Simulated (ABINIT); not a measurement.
## Beyond one shot: NaHO (R3m)

How far does self-consistency move the gap of NaHO (R3m)?

Main program and level: ABINIT 10.8.3; LDA and many-body steps on it, plane waves.

## 1. The starting structure

Symmetry: R3m, No. 160, trigonal system. Conventional cell: a = 3.811 Å, b = 3.811 Å, c = 7.622 Å, α = 90.00°, β = 90.00°, γ = 120.00°. Na has 3 H at 2.26 Å and 6 O at 2.44 to 2.65 Å nearest. Nearest to H lie 1 O at 0.97 Å and 3 Na at 2.26 Å. O has 1 H at 0.97 Å and 6 Na at 2.44 to 2.65 Å nearest. Farther neighbours and most contacts between anions are not listed.

The cell and positions are those that the Materials Project relaxed with its own functionals (PBE, PBE+U or r2SCAN), kept fixed.

## 2. Empty states on the mesh, 4×4×4 mesh, 33 bands

This step: ABINIT 10.8.3; DFT, LDA, plane waves, norm-conserving pseudopotentials.

The sums over transitions need many empty states on a uniform mesh; this step solves for them.

The input, run.abi:

```
acell 3*1.0 Angstrom
rprim 
  1.905653384186 1.100229494321 2.540512334809
  -1.905653384186 1.100229494321 2.540512334809
  0.000000000000 -2.200458988704 2.540512334782
ntypat 3
znucl 11 1 8
natom 3
typat 1 2 3
xred 
  0.014030000000 0.014030000000 0.014030000000
  0.613306000000 0.613306000000 0.613306000000
  0.485869000000 0.485869000000 0.485869000000
pp_dirpath "pseudos"
pseudos "Na.upf, H.upf, O.upf"
ecut 38
ngkpt 4 4 4
nshiftk 1
shiftk 0 0 0
kptopt 1
chksymbreak 0
iscf -2
irdden 1
istwfk *1
nband 33
nbdbuf 4
tolwfr 1e-09
nstep 60
prtvol 0
indata_prefix "in"
outdata_prefix "out"
tmpdata_prefix "tmp"
```

Run with:

```console
> OMP_NUM_THREADS=1 mpirun -n 4 abinit run.abi > log
```

Numbers of over 12 decimals in the logs are rounded to 6 here.

What it wrote:

```text
.Version 10.8.3 of ABINIT. v10.8.2 released Aug 2026.

 Symmetries : space group R3 m (#160); Bravais hR (rhombohedral)
[... echo of the input left out ...]
== DATASET  1 ==================================================================
-   mpi_nproc: 4, omp_nthreads: 1 (-1 if OMP is not activated)

--- !DatasetInfo
iteration_state: {dtset: 1, }
dimensions: {natom: 3, nkpt: 13, mband: 33, nsppol: 1, nspinor: 1, nspden: 1, mpw: 2428, }
cutoff_energies: {ecut:  38.0, pawecutdg:  -1.0, }
[...]
0.70792    0.82733    0.94200    0.94200    0.94787    1.06558    1.26880    1.26880
   1.29021    1.36053    1.49689    1.53709    1.53709    1.72584    1.72584    1.74789
   1.74790
 prteigrs : prtvol=0 or 1, do not print more k-points.

== END DATASET(S) ==============================================================
================================================================================

 -outvars: echo values of variables after computation  --------
            nband          33
             nkpt          13
          spgroup         160
 [... the other variables as echoed above ...]

 Calculation completed.
```

Wall time 5.4 s (4 MPI ranks of Intel Xeon Platinum 8488C (Sapphire Rapids), shared host); peak memory 0.29 GiB; 21 s of CPU time.

Numbers from this step:

* gap: 3.075 eV
* k of the valence top: 0, 0, 0
* k of the conduction bottom: 0, 0, 0
* least direct gap: 3.075 eV
* k points computed: 13
* lowest point of the top converged band, above the valence top: 39.31 eV

On this mesh the gap is 3.075 eV.

The density comes from a self-consistent run that is not shown.

## 3. Screening, 4×4×4 mesh, 29 bands, screening to 106.1 eV

The RPA dielectric matrix is built and inverted for each q.

This step: RPA screening on LDA, plane waves, norm-conserving pseudopotentials.

Changes to run.abi since step 2:

```diff
@@ -21,10 +21,11 @@
 chksymbreak 0
-iscf -2
-irdden 1
 istwfk *1
-nband 33
-nbdbuf 4
-tolwfr 1e-09
-nstep 60
-prtvol 0
+occopt 1
+irdwfk 1
+optdriver 3
+nband 29
+ecuteps 3.9
+inclvkb 2
+awtr 1
+symchi 1
 indata_prefix "in"
```

What it wrote:

```text
.Version 10.8.3 of ABINIT. v10.8.2 released Aug 2026.

 Symmetries : space group R3 m (#160); Bravais hR (rhombohedral)
[... echo of the input left out ...]
== DATASET  1 ==================================================================
-   mpi_nproc: 4, omp_nthreads: 1 (-1 if OMP is not activated)

--- !DatasetInfo
iteration_state: {dtset: 1, }
dimensions: {natom: 3, nkpt: 13, mband: 29, nsppol: 1, nspinor: 1, nspden: 1, mpw: 2428, }
cutoff_energies: {ecut:  38.0, pawecutdg:  -1.0, }
electrons: {nelect:   1.60000000E+01, charge:   0.00000000E+00, occopt:   1.00000000E+00, tsmear:   1.00000000E-02, }

 SCREENING: Calculation of the susceptibility and dielectric matrices

 Based on a program developped by R.W. Godby, V. Olevano, G. Onida, and L. Reining.
 Incorporated in ABINIT by V. Olevano, G.-M. Rignanese, and M. Torrent.
.Using double precision arithmetic ; gwpc =  8

[... cell and pseudopotentials left out ...]
--------------------------------------------------------------------------------

 ==== K-mesh for the wavefunctions ====
 Number of points in the irreducible wedge :    13
[... list of points left out ...]
 Together with  6 symmetry operations and time-reversal symmetry
 yields    64 points in the full Brillouin Zone.

 ==== Q-mesh for the screening function ====
 Number of points in the irreducible wedge :    13
[... list of points left out ...]
 Together with  6 symmetry operations and time-reversal symmetry
 yields    64 points in the full Brillouin Zone.

 setmesh: FFT mesh size selected  =    24x   24x   24
          total number of points  =        13824

 vcoul_init : cutoff-mode = AUXILIARY_FUNCTION
 q-points for optical limit:   1
     1)      0.000010    0.000020    0.000030

- screening: taking advantage of time-reversal symmetry
- Maximum band index for partially occupied states nbvw = 8
- Remaining bands to be divided among processors   nbcw = 21
- Number of bands treated by each node ~5

 Number of electrons calculated from density =   16.0000; Expected =   16.0000
 average of density, n =  0.074186
 r_s =    1.4764
 omega_plasma =   26.2735 [eV]

 calculating chi0 at frequencies [eV] :
  1    0.000000E+00    0.000000E+00
  2    0.000000E+00    2.627347E+01

--------------------------------------------------------------------------------
  q-point number  1        q = ( 0.000000, 0.000000, 0.000000) [r.l.u.]
--------------------------------------------------------------------------------
[... chi0 elements left out ...]
 For q-point:  0.000010 0.000020 0.000030
  dielectric constant =   2.3505
  dielectric constant without local fields =   2.5605

  Average fulfillment of the sum rule on Im[epsilon] for q-point    1 :     26.43  [%]
[... wings left out ...]
  q-point number  2        q = ( 0.250000, 0.000000, 0.000000) [r.l.u.]
--------------------------------------------------------------------------------
[... chi0 elements left out ...]
  Average fulfillment of the sum rule on Im[epsilon] for q-point    2 :     42.95  [%]

 [... 11 further q-points ...]
```

It took 7 s on 4 MPI ranks; peak memory 0.47 GiB.

Numbers from this step:

- ε∞ with local fields, on this mesh, along the program's q direction: 2.350
- the same without local fields: 2.561
- plasma frequency: 26.27 eV
- plane waves in the screening matrix: 77

Local fields lower ε∞ by 8 %. On a Γ-centred mesh this coarse the value itself is usually too large, while a short band sum pulls it down.

## 4. G0W0

The self-energy is evaluated for the states that the input lists, and the levels follow from it, in one-shot runs by the linearised quasiparticle equation.

This step: G0W0 on LDA, plane waves, norm-conserving pseudopotentials.

Changes to run.abi since step 3:

```diff
@@ -24,8 +24,15 @@
 irdwfk 1
-optdriver 3
+optdriver 4
 nband 29
+gwcalctyp 0
+ecutsigx 38
+symsigma 1
+nkptgw 1
+kptgw 
+  0.0000000000 0.0000000000 0.0000000000
+bdgw 
+  7 11
 ecuteps 3.9
-inclvkb 2
-awtr 1
-symchi 1
+irdscr 1
+ppmodel 1
 indata_prefix "in"
```

What it wrote:

```text
.Version 10.8.3 of ABINIT. v10.8.2 released Aug 2026.

 Symmetries : space group R3 m (#160); Bravais hR (rhombohedral)
[... echo of the input left out ...]
== DATASET  1 ==================================================================
-   mpi_nproc: 4, omp_nthreads: 1 (-1 if OMP is not activated)

--- !DatasetInfo
iteration_state: {dtset: 1, }
dimensions: {natom: 3, nkpt: 13, mband: 29, nsppol: 1, nspinor: 1, nspden: 1, mpw: 2428, }
cutoff_energies: {ecut:  38.0, pawecutdg:  -1.0, }
electrons: {nelect:   1.60000000E+01, charge:   0.00000000E+00, occopt:   1.00000000E+00, tsmear:   1.00000000E-02, }

 SIGMA: Calculation of the GW corrections

 Based on a program developped by R.W. Godby, V. Olevano, G. Onida, and L. Reining.
 Incorporated in ABINIT by V. Olevano, G.-M. Rignanese, and M. Torrent.
.Using double precision arithmetic ; gwpc =  8

[... cell and pseudopotentials left out ...]
--------------------------------------------------------------------------------

 ==== K-mesh for the wavefunctions ====
 Number of points in the irreducible wedge :    13
[... list of points left out ...]
 Together with  6 symmetry operations and time-reversal symmetry
 yields    64 points in the full Brillouin Zone.

 ==== Q-mesh for screening function ====
 Number of points in the irreducible wedge :    13
[... list of points left out ...]
 Together with  6 symmetry operations and time-reversal symmetry
 yields    64 points in the full Brillouin Zone.

 vcoul_init : cutoff-mode = AUXILIARY_FUNCTION
 q-points for optical limit:   1
     1)      0.000010    0.000020    0.000030
 setmesh: FFT mesh size selected  =    36x   36x   36
          total number of points  =        46656

 Number of electrons calculated from density =   16.0000; Expected =   16.0000
 average of density, n =  0.074186
 r_s =    1.4764
 omega_plasma =   26.2735 [eV]

 === KS Band Gaps ===
  >>>> For spin  1
   Minimum direct gap =   3.0749 [eV], located at k-point      :   0.0000  0.0000  0.0000
   Fundamental gap    =   3.0749 [eV], Top of valence bands at :   0.0000  0.0000  0.0000
                                       Bottom of conduction at :   0.0000  0.0000  0.0000
 SIGMA fundamental parameters:
 PLASMON POLE MODEL  1
 number of plane-waves for SigmaX                 2413
 number of plane-waves for SigmaC and W             77
 number of plane-waves for wavefunctions          2413
 number of bands                                    29
 number of independent spin polarizations            1
 number of spinorial components                      1
 number of k-points in IBZ                          13
 number of q-points in IBZ                          13
 number of symmetry operations                       6
 number of k-points in BZ                           64
 number of q-points in BZ                           64
 number of frequencies for dSigma/dE                 9
 frequency step for dSigma/dE [eV]                0.25
 number of omega for Sigma on real axis              0
 max omega for Sigma on real axis  [eV]           0.00
 zcut for avoiding poles [eV]                     0.10

 EPSILON^-1 parameters (SCR file):
 dimension of the eps^-1 matrix on file             77
 dimension of the eps^-1 matrix used                77
 number of plane-waves for wavefunctions          2413
 number of bands                                    29
 number of q-points in IBZ                          13
 number of frequencies                               2
 number of real frequencies                          1
 number of imag frequencies                          1

 matrix elements of self-energy operator (all in [eV])

 Perturbative Calculation

--- !SelfEnergy_ee
iteration_state: {dtset: 1, }
kpoint     : [   0.000,    0.000,    0.000, ]
spin       : 1
KS_gap     :    3.075
QP_gap     :    5.981
Delta_QP_KS:    2.906
data: !SigmaeeData |
     Band     E0 <VxcDFT>   SigX SigC(E0)      Z dSigC/dE  Sig(E)    E-E0       E
        7  -0.702 -18.927 -24.865   4.383   0.789  -0.268 -20.154  -1.227  -1.929
        8  -0.702 -18.927 -24.865   4.383   0.789  -0.268 -20.154  -1.227  -1.929
        9   2.373 -10.279  -5.721  -2.616   0.865  -0.156  -8.600   1.679   4.052
       10  12.151  -7.750  -2.331  -3.161   0.865  -0.157  -5.798   1.953  14.104
       11  12.151  -7.750  -2.331  -3.161   0.865  -0.157  -5.798   1.953  14.104

== END DATASET(S) ==============================================================
================================================================================

 -outvars: echo values of variables after computation  --------
           etotal      0.0000000000E+00
            nband          29
             nkpt          13
          spgroup         160
 [... the other variables as echoed above ...]

 Calculation completed.
```

The job ended after 2.4 s (4 MPI ranks; peak memory 0.12 GiB; 8.9 s of CPU time).

Numbers from this step:

```
G0W0 gap on the points computed              : 5.981 eV
starting gap on the mesh                     : 3.075 eV
k of the valence top                         : 0, 0, 0
k of the conduction bottom                   : 0, 0, 0
Z at the valence top                         : 0.789
Z at the conduction bottom                   : 0.865
least direct G0W0 gap on the computed points : 5.981 eV
```

The gap on the mesh goes from 3.07 eV to 5.98 eV, a correction of +2.91 eV.

## 5. evGW0, cycle 1

This step: evGW0 on LDA, plane waves, norm-conserving pseudopotentials.

Changes to run.abi since step 4:

```diff
@@ -26,10 +26,34 @@
 nband 29
-gwcalctyp 0
+gwcalctyp 10
 ecutsigx 38
 symsigma 1
-nkptgw 1
+nkptgw 13
 kptgw 
   0.0000000000 0.0000000000 0.0000000000
+  0.2500000000 0.0000000000 0.0000000000
+  0.5000000000 0.0000000000 0.0000000000
+  0.2500000000 0.2500000000 0.0000000000
+  0.5000000000 0.2500000000 0.0000000000
+  -0.2500000000 0.2500000000 0.0000000000
+  0.5000000000 0.5000000000 0.0000000000
+  0.2500000000 0.2500000000 0.2500000000
+  0.5000000000 0.2500000000 0.2500000000
+  -0.2500000000 0.2500000000 0.2500000000
+  0.5000000000 0.5000000000 0.2500000000
+  -0.2500000000 0.5000000000 0.2500000000
+  0.5000000000 0.5000000000 0.5000000000
 bdgw 
-  7 11
+  1 12
+  1 12
+  1 12
+  1 12
+  1 12
+  1 12
+  1 12
+  1 12
+  1 12
+  1 12
+  1 12
+  1 12
+  1 12
 ecuteps 3.9
```

What it wrote:

```text
.Version 10.8.3 of ABINIT. v10.8.2 released Aug 2026.

 Symmetries : space group R3 m (#160); Bravais hR (rhombohedral)
[... echo of the input left out ...]
== DATASET  1 ==================================================================
-   mpi_nproc: 4, omp_nthreads: 1 (-1 if OMP is not activated)

--- !DatasetInfo
iteration_state: {dtset: 1, }
dimensions: {natom: 3, nkpt: 13, mband: 29, nsppol: 1, nspinor: 1, nspden: 1, mpw: 2428, }
cutoff_energies: {ecut:  38.0, pawecutdg:  -1.0, }
electrons: {nelect:   1.60000000E+01, charge:   0.00000000E+00, occopt:   1.00000000E+00, tsmear:   1.00000000E-02, }

 SIGMA: Calculation of the GW corrections

 Based on a program developped by R.W. Godby, V. Olevano, G. Onida, and L. Reining.
 Incorporated in ABINIT by V. Olevano, G.-M. Rignanese, and M. Torrent.
.Using double precision arithmetic ; gwpc =  8

[... cell and pseudopotentials left out ...]
--------------------------------------------------------------------------------

 ==== K-mesh for the wavefunctions ====
 Number of points in the irreducible wedge :    13
[... list of points left out ...]
 Together with  6 symmetry operations and time-reversal symmetry
 yields    64 points in the full Brillouin Zone.

 ==== Q-mesh for screening function ====
 Number of points in the irreducible wedge :    13
[... list of points left out ...]
 Together with  6 symmetry operations and time-reversal symmetry
 yields    64 points in the full Brillouin Zone.

 vcoul_init : cutoff-mode = AUXILIARY_FUNCTION
 q-points for optical limit:   1
     1)      0.000010    0.000020    0.000030
 setmesh: FFT mesh size selected  =    36x   36x   36
          total number of points  =        46656

 Number of electrons calculated from density =   16.0000; Expected =   16.0000
[...]
QP_gap     :   12.571
Delta_QP_KS:    3.643
data: !SigmaeeData |
     Band     E_DFT   <VxcDFT>   E(N-1)  <Hhartree>   SigX  SigC[E(N-1)]    Z     dSigC/dE  Sig[E(N)]  DeltaE  E(N)_pert E(N)_diago
[...]
--- !SelfEnergy_ee
iteration_state: {dtset: 1, }
kpoint     : [   0.500,    0.500,    0.500, ]
spin       : 1
KS_gap     :    7.530
QP_gap     :   10.667
Delta_QP_KS:    3.137
data: !SigmaeeData |
     Band     E_DFT   <VxcDFT>   E(N-1)  <Hhartree>   SigX  SigC[E(N-1)]    Z     dSigC/dE  Sig[E(N)]  DeltaE  E(N)_pert E(N)_diago
[...]
11    12.228    -9.420    12.228    21.649    -3.668    -3.167     0.863    -0.159    -7.189     2.231    14.459    14.814
       12    12.228    -9.420    12.228    21.649    -3.668    -3.167     0.863    -0.159    -7.189     2.231    14.459    14.814

 New Fermi energy :        3.779448E-02 Ha ,    1.028440E+00 eV
 New Exchange energy :    -1.015830E+01 Ha ,   -2.764215E+02 eV

 === QP Band Gaps ===
  >>>> For spin  1
   Minimum direct gap =   6.5716 [eV], located at k-point      :   0.0000  0.0000  0.0000
   Fundamental gap    =   6.5716 [eV], Top of valence bands at :   0.0000  0.0000  0.0000
                                       Bottom of conduction at :   0.0000  0.0000  0.0000

 writing QP data on file : out_QPS

 Convergence of QP corrections
 >>>>> For spin  1 <<<<<
.  kptgw no:  1; Maximum DeltaE = (  -6.422  -0.001) for band index:  4
.  kptgw no:  2; Maximum DeltaE = (  -6.346   0.011) for band index:  4
.  kptgw no:  3; Maximum DeltaE = (  -6.426   0.007) for band index:  4
[...]
.  kptgw no: 12; Maximum DeltaE = (  -6.308  -0.000) for band index:  3
.  kptgw no: 13; Maximum DeltaE = (  -6.330   0.011) for band index:  3

== END DATASET(S) ==============================================================
================================================================================

 -outvars: echo values of variables after computation  --------
           etotal      0.0000000000E+00
            nband          29
             nkpt          13
          spgroup         160
 [... the other variables as echoed above ...]

 Calculation completed.
```

It took 25 s on 4 MPI ranks; peak memory 0.85 GiB; 1.7 min of CPU time.

Numbers from this step:

| Quantity | Value |
| --- | --- |
| quasiparticle gap on the mesh | 6.571 eV |
| gap of the density functional on the mesh | 3.075 eV |
| k of the valence top | 0, 0, 0 |
| k of the conduction bottom | 0, 0, 0 |
| Z at the valence top | 0.789 |
| Z at the conduction bottom | 0.865 |
| least direct quasiparticle gap on the computed points | 6.571 eV |

Against G0W0 in ABINIT (4×4×4 mesh, 29 bands, screening to 106.1 eV, Godby-Needs plasmon pole), the gap moves by +0.590 eV. This first cycle still uses the starting levels; it takes the full correction, at all points of the mesh, and its linearised value is 5.981 eV.

## 6. evGW0, cycle 2

The corrected levels of the last cycle go back in.

Changes to run.abi since step 5:

```diff
@@ -61,2 +61,3 @@
 ppmodel 1
+irdqps 1
 indata_prefix "in"
```

What it wrote:

```text
.Version 10.8.3 of ABINIT. v10.8.2 released Aug 2026.

 Symmetries : space group R3 m (#160); Bravais hR (rhombohedral)
[... echo of the input left out ...]
== DATASET  1 ==================================================================
-   mpi_nproc: 4, omp_nthreads: 1 (-1 if OMP is not activated)

--- !DatasetInfo
iteration_state: {dtset: 1, }
dimensions: {natom: 3, nkpt: 13, mband: 29, nsppol: 1, nspinor: 1, nspden: 1, mpw: 2428, }
cutoff_energies: {ecut:  38.0, pawecutdg:  -1.0, }
[...]
.  kptgw no:  3; Maximum DeltaE = (  -0.626  -0.092) for band index:  1
[...]
.  kptgw no: 12; Maximum DeltaE = (  -0.306  -0.087) for band index:  1
.  kptgw no: 13; Maximum DeltaE = (  -0.535   0.100) for band index:  1

== END DATASET(S) ==============================================================
================================================================================

 -outvars: echo values of variables after computation  --------
           etotal      0.0000000000E+00
            nband          29
             nkpt          13
          spgroup         160
 [... the other variables as echoed above ...]

 Calculation completed.
```

Run time: 26 s. Hardware: 4 MPI ranks; peak memory 0.85 GiB.

Numbers from this step:

```
quasiparticle gap on the mesh                         : 6.464 eV
gap of the density functional on the mesh             : 3.075 eV
k of the valence top                                  : 0, 0, 0
k of the conduction bottom                            : 0, 0, 0
least direct quasiparticle gap on the computed points : 6.464 eV
```

Against the cycle before, the gap moves by −0.107 eV.

(Continued in part 2 of 3.)

[Paths, hosts, dates, memory and timing lines, banners, echoed tables and standing remarks are left out of the program output.]

[Logs are printed without paths, hosts, clocks, repeated set-up lines and the standing remarks that a program may print on its own settings, such as how far it seeks lower states.]

[Runs of the session that timed out or met a known fault of the program may be left out.]

[Hosts, paths, dates, database ids (printed as entryN), source tags and the programs' standing remarks are cut or masked in the printed files.]

[G0W0 gaps are taken among the corrected bands and points alone; a level outside them can change the order at an edge.]

[Where the unnamed code stands beside ABINIT at settings called matched, ABINIT's density can come from a denser mesh and the files from another edition; pairs whose starting gaps differed by over 0.03 eV were left out, so agreement reads better than it is.]
